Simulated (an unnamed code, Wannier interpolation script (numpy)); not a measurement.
# Mo: Hall response under strain

Aim: follow the Hall conductivities of Mo as the cell is strained.

Program: the unnamed code. Level of theory: PBE, plane waves, spinors with spin–orbit coupling; Wannier interpolation. Results are calculated unless marked as measured.

## 1. Starting point

It takes space group Im-3m (No. 229, cubic). The conventional cell has a = 3.147 Å, b = 3.147 Å, c = 3.147 Å, α = 90.00°, β = 90.00°, γ = 90.00°. Nearest to Mo lie 8 Mo at 2.73 Å.

The cell is taken from the Crystallography Open Database. 

## 2. Self-consistent run, the unnamed code

A spin Hall current needs spin–orbit coupling here, so the states are spinors from the start. The run fixes the density and the energy scale for the windows of the Wannier step. A path through the zone is solved too, as a test for the model.

Contents of input.yaml:

```yaml
crystal:
  lattice:
    - [-1.573415, 1.573415, 1.573415]
    - [1.573415, -1.573415, 1.573415]
    - [1.573415, 1.573415, -1.573415]
  atoms:
    - { symbol: Mo, position: [0.0, 0.0, 0.0] }
kpoints:
  mp_grid: { grid: [9, 9, 9] }
  band_path:
    path:
      - [0.0, 0.0, 0.0]
      - [0.5, -0.5, 0.5]
      - [0.0, 0.0, 0.5]
      - [0.0, 0.0, 0.0]
      - [0.25, 0.25, 0.25]
      - [0.5, -0.5, 0.5]
    npoints: 15
scf:
  occupations: { method: fermi_dirac, width: 0.05 }
  n_extra_bands: 14
  max_iter: 120
hamiltonian:
  xc: pbe
magnetization:
  noncollinear: true
  spin_orbit: true
output:
  write_bands: true
  eigenvalues: true
checkpoint:
  write: ck
```

The run is started by

```sh
dft run input.yaml --threads 2 --pin off --max-ram 5120MiB --backend cpu --events-out ev --progress --plain --runs-dir out
```

Numbers of over 12 decimals in the logs are rounded to 6 here.

Log:

```text
scf.n_extra_bands = 14 over 14 filled bands (N_el = 14.0): the run solves 28 bands
Engine: dft, aarch64-unknown-linux-gnu
Pseudopotentials: kind: paw_fr
Pseudopotential: Mo, paw_fr, valence charge 14, recommended cutoff 420 eV (normal), Mo.paw#standard-fr
Functional definition: PBE
  parameter kappa = 0.804
  parameter beta = 0.066725
  exchange = pbe_x(kappa = kappa, mu = beta*pi^2/3)
[...]
k-point 0: bands = [... 10 lower, 19.7650, 19.7650, 19.7650, 19.7650, 19.9056, 19.9056, 22.8571, 22.8571, ... 10 higher]
  k-point 1: bands = [... 10 lower, 19.5108, 19.5108, 19.7434, 19.7434, 20.3311, 20.3311, 22.4838, 22.4838, ... 10 higher]
  k-point 2: bands = [... 10 lower, 18.8526, 18.8526, 19.5547, 19.5547, 21.7647, 21.7647, 22.2651, 22.2651, ... 10 higher]
  k-point 34: bands = [... 10 lower, 15.9631, 15.9631, 24.3737, 24.3737, 24.5184, 24.5184, 24.9663, 24.9663, ... 10 higher]
[key lines of the parts left out:]
SCF converged after 7 iterations
Magnetization: |M| = 0.0000 μB,  M = (+0.0000, +0.0000, +0.0000) μB
Free energy (F): -4957.208787 eV
Fermi energy:    21.157514 eV
```

Elapsed: 3.9 s, on 2 threads of Arm Neoverse V1, shared host; peak memory 0.3 GiB; 6.9 s of CPU time.

Read from the output:

| Quantity | Value |
| --- | --- |
| Fermi energy | 21.16 eV |

The run, held to time reversal, converged; its Fermi energy lies at 21.16 eV on this program's zero.

## 3. Overlaps and projections

The dense sums are done on a tight-binding model made from this coarse mesh. The frozen window covers the Fermi energy, where the model has to be best; the outer window reaches high to give the trial orbitals states to project on.

Trial orbitals: Mo 5s, Mo 5p and Mo 4d (18 spinor functions). The windows are counted from the Fermi energy of the run before: outer to 39.9 eV above it, frozen to 3.0 eV.

input.yaml, the sections that differ from step 2:

```yaml
kpoints:
  mp_grid: { grid: [9, 9, 9] }
checkpoint:
  read: ck
output:
  wannier:
    kmesh: [6, 6, 6]
    projections:
      - { species: Mo, l: s, shell: 5 }
      - { species: Mo, l: p, shell: 5 }
      - { species: Mo, l: d, shell: 4 }
    seedname: w
    disentanglement:
      window: [13.8, 61.04]
      frozen_window: [13.8, 24.16]
      conv_tol: 1.0e-07
      mix: 0.5
    minimise: true
    conv_tol: 1.0e-05
    max_iter: 1500
    write_tb: true
# crystal, scf, hamiltonian, magnetization: as in step 2
```

Log:

```text
Mo: the file doesn't list 5p, so it is added from the neutral free atom; the dataset's partial waves leave at most 2.4e-3 of an orbital's norm unspanned inside its sphere
[...]
Crystal: 1 atoms, lattice volume = 15.581 Å³
Basis set: ecut = 420 eV, 321 PW (Γ)
Bands: 28, of which v1, the nominal top of the filled ones, is band 14 counted from 1 (13 counted from 0)
[...]
WARN: <dir> 1504 periodic images of 1504 elements of H(R) lie 4.88e-4 to 1.95e-3 Å beyond their element's nearest image, near the 9.77e-4 Å window within which an element is shared among its images; whether they share it moves the interpolated H(k) by 5.0e-2 eV (Frobenius norm, root mean square over the Brillouin zone); at the model's own mesh points H(k) does not change
[key lines of the parts left out:]
SCF converged after 2 iterations
Magnetization: |M| = 0.0000 μB,  M = (+0.0000, +0.0000, +0.0000) μB
Free energy (F): -4957.208787 eV
Fermi energy:    21.157544 eV
```

The job ended after 18 s (2 threads; peak memory 0.65 GiB).

Numbers from this step:

```yaml
gauge_invariant_spread: 16.58 Å²
total_spread: 19.72 Å²
line_searches_of_the_spread: 32
subspace_iterations: 80
mean_miss_of_frozen_states_between_mesh_points: 0.005222 eV
```

## 4. Berry-phase sums

The spin Berry curvature peaks sharply where spin–orbit coupling splits states near the Fermi energy, so the sum is repeated on finer meshes, and a temperature smooths the occupation step.

A script picks the subspace from the projections, lowers the spread by a short descent, and takes spin and orbital operators from the orthonormalised projections. Pairs of states closer than 0.02 eV are damped in the spin and orbital sums (the key broadening serves the optics alone). Meshes are rounded to multiples of the Wannier mesh, and the results are averaged over the point group, which imposes its zeros and equalities. The tops of the windows are set anew from the energies on the Wannier mesh. The key l_leaves_out drops the listed p shells from the orbital operator. 

Contents of berry.in:

```
seed = w
model = projections
fermi_energy = 21.15751
temperature = 300
threads = 2
electrons = 6
meshes = 36 36 36  78 78 78  114 114 114
reduce_mesh = true
outer_window = 13.8 60.29
frozen_window = 13.8 24.16
subspace_iterations = 15
spread_steps = 150
start = atomic
l_leaves_out = 2  # p shells of the metals
broadening = 0.05
bands_file = bands.tsv
path = 0 0 0  0.5 -0.5 0.5  -0 0 0.5  0 0 0  0.25 0.25 0.25  0.5 -0.5 0.5
check_window = 1.5
```

The run is started by

```sh
python berry.py berry.in
```

Log:

```text
Wannier interpolation of Berry-phase quantities

 bands 46, functions 18, k-points 216 (6 6 6), neighbours 12
 states in the outer window: 30 to 36; frozen: 4 to 12
 subspace: Omega_I = 16.6203 A^2 after 15 iterations; least singular value of the projections 2.83e-02; spread descent 27 steps; share on the trial orbitals 0.9895
 total spread 26.8457 A^2
   n      centre (A)                     spread (A^2)
   1    0.0000    0.0000    0.0000     1.9184
   2    0.0000    0.0000    0.0000     1.9184
   3    0.0000    0.0000    0.0000     2.2501
   4    0.0000    0.0000    0.0000     2.2501
   5    0.0000    0.0000    0.0000     2.2502
   6    0.0000    0.0000    0.0000     2.2502
[...]
sums are averaged over 96 operations of the point group (48 with time reversal)
 Fermi level of the model for 6 electrons at 300 K: 21.2052 eV (+48 meV from the typed one)

 bands on the path within 1.5 eV of the Fermi level: miss against the run's own, r.m.s. 8.2 meV, largest 33 meV (404 levels)
 model ready after 11 s

 anomalous Hall conductivity at the Fermi level (S/cm)
   mesh            T = 0: yz          zx          xy    |  T: yz          zx          xy       seconds   points summed
   36   36   36          0.0         0.0         0.0  |         0.0         0.0         0.0      14.8     46656
   78   78   78          0.0         0.0         0.0  |         0.0         0.0         0.0       6.0     18144
  114  114  114          0.0         0.0         0.0  |         0.0         0.0         0.0      15.1     47520
 mesh 36 36 36: spin Hall z:xy x:yz y:zx    -264.3    -264.3    -264.3; orbital    4329.4    4329.4    4329.4; Nernst   0.000   0.000   0.000
 mesh 78 78 78: spin Hall z:xy x:yz y:zx    -263.7    -263.7    -263.7; orbital    4332.0    4332.0    4332.0; Nernst   0.000   0.000   0.000
 mesh 114 114 114: spin Hall z:xy x:yz y:zx    -265.3    -265.3    -265.3; orbital    4330.4    4330.4    4330.4; Nernst   0.000   0.000   0.000
 largest part removed by the averaging on the shifted mesh 36 36 36 (noise of model and mesh): ahc 0, shc 17, ohc 91

 at the Fermi level, T = 300 K: states below 6.001, density of states 0.585 /eV a cell
[...]
plasma energies xx yy zz (eV):    8.690    8.690    8.690
[...]
spin Hall conductivity ((hbar/e) S/cm); rows current, columns field
   x         0.0        0.0        0.0
             0.0        0.0     -265.3
             0.0      265.3        0.0
   y         0.0        0.0      265.3
             0.0        0.0        0.0
          -265.3        0.0        0.0
   z         0.0     -265.3        0.0
           265.3        0.0        0.0
             0.0        0.0        0.0
 orbital (atom-centred) Hall conductivity ((hbar/e) S/cm); rows current, columns field
   x         0.0        0.0        0.0
             0.0        0.0     4330.4
             0.0    -4330.4        0.0
   y         0.0        0.0    -4330.4
             0.0        0.0        0.0
          4330.4        0.0        0.0
   z         0.0     4330.4        0.0
         -4330.4        0.0        0.0
             0.0        0.0        0.0
[...]
done after 46 s
```

The job ended after 47 s (2 threads; peak memory 0.45 GiB; 85 s of CPU time).

Counting electrons on the dense mesh moves the Fermi energy by +48 meV from the typed one; the mesh and smearing of the self-consistent run and the miss of the model all enter. All sums of the script use the moved value.

The model follows the run's bands within 1.5 eV of the Fermi energy to 8.2 meV r.m.s. and 33 meV at worst, inside the 50 and 400 meV that were set as limits.

On the meshes from coarse to fine the spin Hall component z:xy at 300 K reads -264, -264 and -265 (hbar/e) S/cm. The last step changes it by under 1 %, so at the Fermi energy the sum has settled for this model.

T = 300 K, mesh [114, 114, 114]. Spin Hall conductivity, z:xy = x:yz = y:zx against shift of the Fermi energy, zero at the neutral filling:

shift of the Fermi energy (eV), spin Hall conductivity, z:xy = x:yz = y:zx ((hbar/e) S/cm) and a bar from the least value:
```
    -1.50       -289 #######
    -1.40       -341 ####
    -1.35       -325 #####
    -1.25       -350 ####
    -1.20       -380 ##
    -1.10       -419 
    -1.00       -406 #
    -0.95       -395 #
    -0.85       -374 ##
    -0.75       -358 ###
    -0.70       -351 ###
    -0.60       -337 ####
    -0.55       -329 #####
    -0.45       -310 ######
    -0.35       -294 ######
    -0.30       -288 #######
    -0.20       -279 #######
    -0.10       -271 #######
    -0.05       -269 ########
     0.00       -265 ########
     0.05       -263 ########
     0.10       -260 ########
     0.20       -253 ########
     0.30       -242 #########
     0.35       -237 #########
     0.45       -230 ##########
     0.55       -224 ##########
     0.60       -221 ##########
     0.70       -215 ##########
     0.75       -214 ##########
     0.85       -206 ###########
     0.95       -198 ###########
     1.00       -193 ###########
     1.10       -181 ############
     1.20       -185 ############
     1.25       -163 #############
     1.35        -26 ####################
     1.40         86 #########################
     1.50        176 ##############################
```

## 5. SCF on spinors, the unnamed code

The cell is changed (axial strain +0.040, counted from the unstrained cell), and the chain is run anew.

The cell differs from the one that the last finished run ended in (α 109.5 → 111.1°, β 109.5 → 111.1°, γ 109.5 → 106.3°; other edges change by under 0.2 %).

input.yaml, the sections that differ from step 3:

```yaml
crystal:
  lattice:
    - [-1.54286034, 1.54286034, 1.6363516]
    - [1.54286034, -1.54286034, 1.6363516]
    - [1.54286034, 1.54286034, -1.6363516]
  atoms:
    - { symbol: Mo, position: [0.0, 0.0, 0.0] }
kpoints:
  mp_grid: { grid: [9, 9, 9] }
  band_path:
    path:
      - [0.0, 0.0, 0.0]
      - [0.0, 0.0, 0.5]
      - [0.25, 0.25, 0.25]
      - [0.0, 0.5, 0.0]
      - [0.0, 0.0, 0.0]
      - [0.5, 0.5, -0.5]
    npoints: 15
output:
  write_bands: true
  eigenvalues: true
checkpoint:
  write: ck
# scf, hamiltonian, magnetization: as in step 3
```

The run is started by

```sh
dft run input.yaml --threads 2 --pin off --max-ram 5120MiB --backend cpu --events-out ev --progress --plain --runs-dir out
```

Log:

```text
[...]
Crystal: 1 atoms, lattice volume = 15.581 Å³
Basis set: ecut = 420 eV, 321 PW (Γ)
Bands: 28, of which v1, the nominal top of the filled ones, is band 14 counted from 1 (13 counted from 0)
Symmetry: 16 space group operations + 16 with time reversal
[...]
k-points: 75 of 729
Projection manifold: j_resolved (fully-relativistic pseudo-atomic orbitals)
[...]
k-point 0: bands = [... 10 lower, 19.5834, 19.5834, 19.6675, 19.6675, 20.2833, 20.2833, 22.4062, 22.4062, ... 10 higher]
  k-point 1: bands = [... 10 lower, 19.2867, 19.2867, 20.0814, 20.0814, 20.2099, 20.2099, 22.4883, 22.4883, ... 10 higher]
  k-point 2: bands = [... 10 lower, 18.5347, 18.5347, 19.7548, 19.7548, 21.6438, 21.6438, 22.6950, 22.6950, ... 10 higher]
  k-point 74: bands = [... 10 lower, 16.0428, 16.0428, 24.2817, 24.2817, 24.4352, 24.4352, 25.0260, 25.0260, ... 10 higher]
[key lines of the parts left out:]
SCF converged after 7 iterations
Magnetization: |M| = 0.0000 μB,  M = (+0.0000, +0.0000, +0.0000) μB
Free energy (F): -4957.173449 eV
Fermi energy:    21.198550 eV
```

Run time: 5.1 s. Hardware: 2 threads; peak memory 0.34 GiB.

This step gave:

* Fermi energy: 21.20 eV

The run, held to time reversal, converged; its Fermi energy lies at 21.20 eV on this program's zero.

## 6. The Wannier set

The Wannier step is made anew for this run.

Trial orbitals: Mo 5s, Mo 5p and Mo 4d (18 spinor functions). The windows are counted from the Fermi energy of the run before: outer to 39.9 eV above it, frozen to 3.0 eV.

input.yaml, the sections that differ from step 5:

```yaml
kpoints:
  mp_grid: { grid: [9, 9, 9] }
checkpoint:
  read: ck
output:
  wannier:
    kmesh: [6, 6, 6]
    projections:
      - { species: Mo, l: s, shell: 5 }
      - { species: Mo, l: p, shell: 5 }
      - { species: Mo, l: d, shell: 4 }
    seedname: w
    disentanglement: { window: [13.8, 61.08], frozen_window: [13.8, 24.2] }
# crystal, scf, hamiltonian, magnetization: as in step 5
```

Log:

```text
[...]
Crystal: 1 atoms, lattice volume = 15.581 Å³
Basis set: ecut = 420 eV, 321 PW (Γ)
Bands: 28, of which v1, the nominal top of the filled ones, is band 14 counted from 1 (13 counted from 0)
Symmetry: 16 space group operations + 16 with time reversal
[...]
k-points: 75 of 729
Projection manifold: j_resolved (fully-relativistic pseudo-atomic orbitals)
[...]
k-point 0: bands = [... 10 lower, 19.5834, 19.5834, 19.6675, 19.6675, 20.2833, 20.2833, 22.4062, 22.4062, ... 10 higher]
  k-point 1: bands = [... 10 lower, 19.2867, 19.2867, 20.0814, 20.0814, 20.2099, 20.2099, 22.4882, 22.4882, ... 10 higher]
  k-point 2: bands = [... 10 lower, 18.5347, 18.5347, 19.7548, 19.7548, 21.6438, 21.6438, 22.6950, 22.6950, ... 10 higher]
  k-point 74: bands = [... 10 lower, 16.0428, 16.0428, 24.2817, 24.2817, 24.4352, 24.4352, 25.0260, 25.0260, ... 10 higher]
[key lines of the parts left out:]
SCF converged after 2 iterations
Magnetization: |M| = 0.0000 μB,  M = (+0.0000, +0.0000, +0.0000) μB
Free energy (F): -4957.173449 eV
Fermi energy:    21.198548 eV
```

Elapsed: 17 s, on 2 threads; peak memory 0.64 GiB.

The run wrote the overlaps, projections and energies for the next step.

## 7. Berry-phase sums

The script again builds its own model from the overlaps and sums it.

Contents of berry.in:

```
seed = w
model = projections
fermi_energy = 21.19855
temperature = 300
threads = 2
electrons = 6
meshes = 30 30 30  60 60 60  96 96 96
reduce_mesh = true
outer_window = 13.8 60.34
frozen_window = 13.8 24.20
subspace_iterations = 15
spread_steps = 150
start = atomic
broadening = 0.05
bands_file = bands.tsv
path = 0 0 0  0 0 0.5  0.25 0.25 0.25  0 0.5 -0  0 0 0  0.5 0.5 -0.5
check_window = 1.5
```

The run is started by

```sh
python berry.py berry.in
```

Log:

```text
Wannier interpolation of Berry-phase quantities

 bands 46, functions 18, k-points 216 (6 6 6), neighbours 12
 states in the outer window: 30 to 36; frozen: 4 to 12
 subspace: Omega_I = 16.8177 A^2 after 15 iterations; least singular value of the projections 2.49e-02; spread descent 28 steps; share on the trial orbitals 0.9899
 total spread 27.1998 A^2
   n      centre (A)                     spread (A^2)
   1    0.0000    0.0000    0.0000     1.9616
   2    0.0000    0.0000    0.0000     1.9616
   3    0.0000    0.0000    0.0000     2.2839
   4    0.0000    0.0000    0.0000     2.2839
   5    0.0000    0.0000    0.0000     2.3063
   6    0.0000    0.0000    0.0000     2.3063
[...]
sums are averaged over 32 operations of the point group (16 with time reversal)
 Fermi level of the model for 6 electrons at 300 K: 21.1989 eV (+0 meV from the typed one)

 bands on the path within 1.5 eV of the Fermi level: miss against the run's own, r.m.s. 17.6 meV, largest 65 meV (452 levels)
 model ready after 11 s

 anomalous Hall conductivity at the Fermi level (S/cm)
   mesh            T = 0: yz          zx          xy    |  T: yz          zx          xy       seconds   points summed
   30   30   30          0.0         0.0         0.0  |         0.0         0.0         0.0       8.8     27000
   60   60   60          0.0         0.0         0.0  |         0.0         0.0         0.0       7.2     22032
   96   96   96          0.0         0.0         0.0  |         0.0         0.0         0.0      24.2     75384
 mesh 30 30 30: spin Hall z:xy x:yz y:zx    -308.9    -270.3    -308.7; orbital    5037.7    5281.5    4747.3; Nernst   0.000   0.000   0.000
 mesh 60 60 60: spin Hall z:xy x:yz y:zx    -305.9    -273.2    -306.8; orbital    5041.4    5277.1    4757.2; Nernst   0.000   0.000   0.000
 mesh 96 96 96: spin Hall z:xy x:yz y:zx    -308.4    -273.7    -307.8; orbital    5032.5    5277.6    4748.0; Nernst   0.000   0.000   0.000
 largest part removed by the averaging on the shifted mesh 30 30 30 (noise of model and mesh): ahc 0, shc 14, ohc 152

 at the Fermi level, T = 300 K: states below 6.001, density of states 0.611 /eV a cell
[...]
plasma energies xx yy zz (eV):    8.536    8.536    8.419
[...]
spin Hall conductivity ((hbar/e) S/cm); rows current, columns field
   x         0.0        0.0        0.0
             0.0        0.0     -273.7
             0.0      307.8        0.0
   y         0.0        0.0      273.7
             0.0        0.0        0.0
          -307.8        0.0        0.0
   z         0.0     -308.4        0.0
           308.4        0.0        0.0
             0.0        0.0        0.0
 orbital (atom-centred) Hall conductivity ((hbar/e) S/cm); rows current, columns field
   x         0.0        0.0        0.0
             0.0        0.0     5277.6
             0.0    -4748.0        0.0
   y         0.0        0.0    -5277.6
             0.0        0.0        0.0
          4748.0        0.0        0.0
   z         0.0     5032.5        0.0
         -5032.5        0.0        0.0
             0.0        0.0        0.0
[...]
done after 51 s
```

Wall time 52 s (2 threads); peak memory 0.45 GiB; 95 s of CPU time.

The model follows the run's bands within 1.5 eV of the Fermi energy to 18 meV r.m.s. and 65 meV at worst, inside the 50 and 400 meV that were set as limits.

On the meshes from coarse to fine the spin Hall component z:xy at 300 K reads -309, -306 and -308 (hbar/e) S/cm. The last step changes it by under 1 %, so at the Fermi energy the sum has settled for this model.

[end of part 1 of 2]

[Logs and program files are shortened in this print: banners, set-up blocks, solver, clock and traceback lines can be left out without a mark of their own.]

[Logs are printed without paths, hosts, clocks, repeated set-up lines and the standing remarks that a program may print on its own settings, such as how far it seeks lower states.]

[Hosts, paths, dates, database ids (printed as entryN), source tags and the programs' standing remarks are cut or masked in the printed files.]

[Where a cell is said to come from a database of computed structures, the database is the Materials Project.]

[Lattice constants of own cells that a recipe calls measured were typed without a cited source.]
